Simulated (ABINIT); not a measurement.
WS2 (Tungstenite), treated twice.

It takes space group R3m (No. 160, trigonal). Conventional cell: a = 3.158 Å, b = 3.158 Å, c = 18.490 Å, α = 90.00°, β = 90.00°, γ = 120.00°. W has 6 S at 2.39 to 2.42 Å nearest. Nearest to S lie 3 W at 2.39 Å. Nearest to S lie 3 W at 2.42 Å. Farther neighbours and most contacts between anions are not listed.

```xyz
3
Lattice="1.5790 0.9116 6.1633 -1.5790 0.9116 6.1633 0.0000 -1.8233 6.1633" Properties=species:S:1:pos:R:3 pbc="T T T"
W     0.0000    0.0000    0.0000
S     0.0000    0.0000    4.6170
S     0.0000    0.0000    7.7473
```

The cell and positions come from the Crystallography Open Database and are kept as given unless a step says otherwise. Spin-orbit coupling is left out unless a run names it.

The first (ABINIT, G0W0 on LDA, norm-conserving files, 4×4×4 mesh, 91 bands, screening to 93.9 eV, Godby-Needs plasmon pole) moved the gap on the mesh from 1.30 eV to 1.83 eV.

Question: What gap does the second give (ABINIT, G0W0 on LDA, norm-conserving files, 4×4×4 mesh, 137 bands, screening to 127.6 eV, Godby-Needs plasmon pole)?

1.84 eV, that is +0.01 eV from the first. More bands and a higher cutoff deepen the correlation part, unequally for the two edges.

A denser mesh or path gives a starting gap of 0.94 eV: the GW mesh misses a band edge, so its gaps are not the fundamental one.

The many-body steps are scalar-relativistic: spin-orbit coupling is not in them.

Measured cost of this study's runs, whether or not they are used above (ABINIT, LDA, WS2, 3 atoms, cutoff 29 Ha), all on 4 MPI ranks of Arm Neoverse V1, shared host:

| run | k-mesh | bands | screening cutoff | frequencies | wall time |
| --- | --- | --- | --- | --- | --- |
| SCF | 8×8×8 | – | – | – | 85 s |
| states at fixed density | 4×4×4 | 649 | – | – | 97 s |
| screening | 4×4×4 | 91 | 3.5 Ha | plasmon pole | 2.1 min |
| G0W0 self-energy | 4×4×4 | 91 | 3.5 Ha | plasmon pole | 24 s |
| screening | 4×4×4 | 137 | 4.7 Ha | plasmon pole | 4.9 min |
| G0W0 self-energy | 4×4×4 | 137 | 4.7 Ha | plasmon pole | 49 s |

Each time is that of one step. Some steps read the files of earlier runs, which need not all be listed here.

[Paths, hosts, dates, memory and timing lines, banners, echoed tables and standing remarks are left out of the program output.]

[Logs are printed without paths, hosts, clocks, repeated set-up lines and the standing remarks that a program may print on its own settings, such as how far it seeks lower states.]

[Runs of the session that timed out or met a known fault of the program may be left out.]

[Hosts, paths, dates, database ids (printed as entryN), source tags and the programs' standing remarks are cut or masked in the printed files.]

[G0W0 gaps are taken among the corrected bands and points alone; a level outside them can change the order at an edge.]

[Where the unnamed code stands beside ABINIT at settings called matched, ABINIT's density can come from a denser mesh and the files from another edition; pairs whose starting gaps differed by over 0.03 eV were left out, so agreement reads better than it is.]
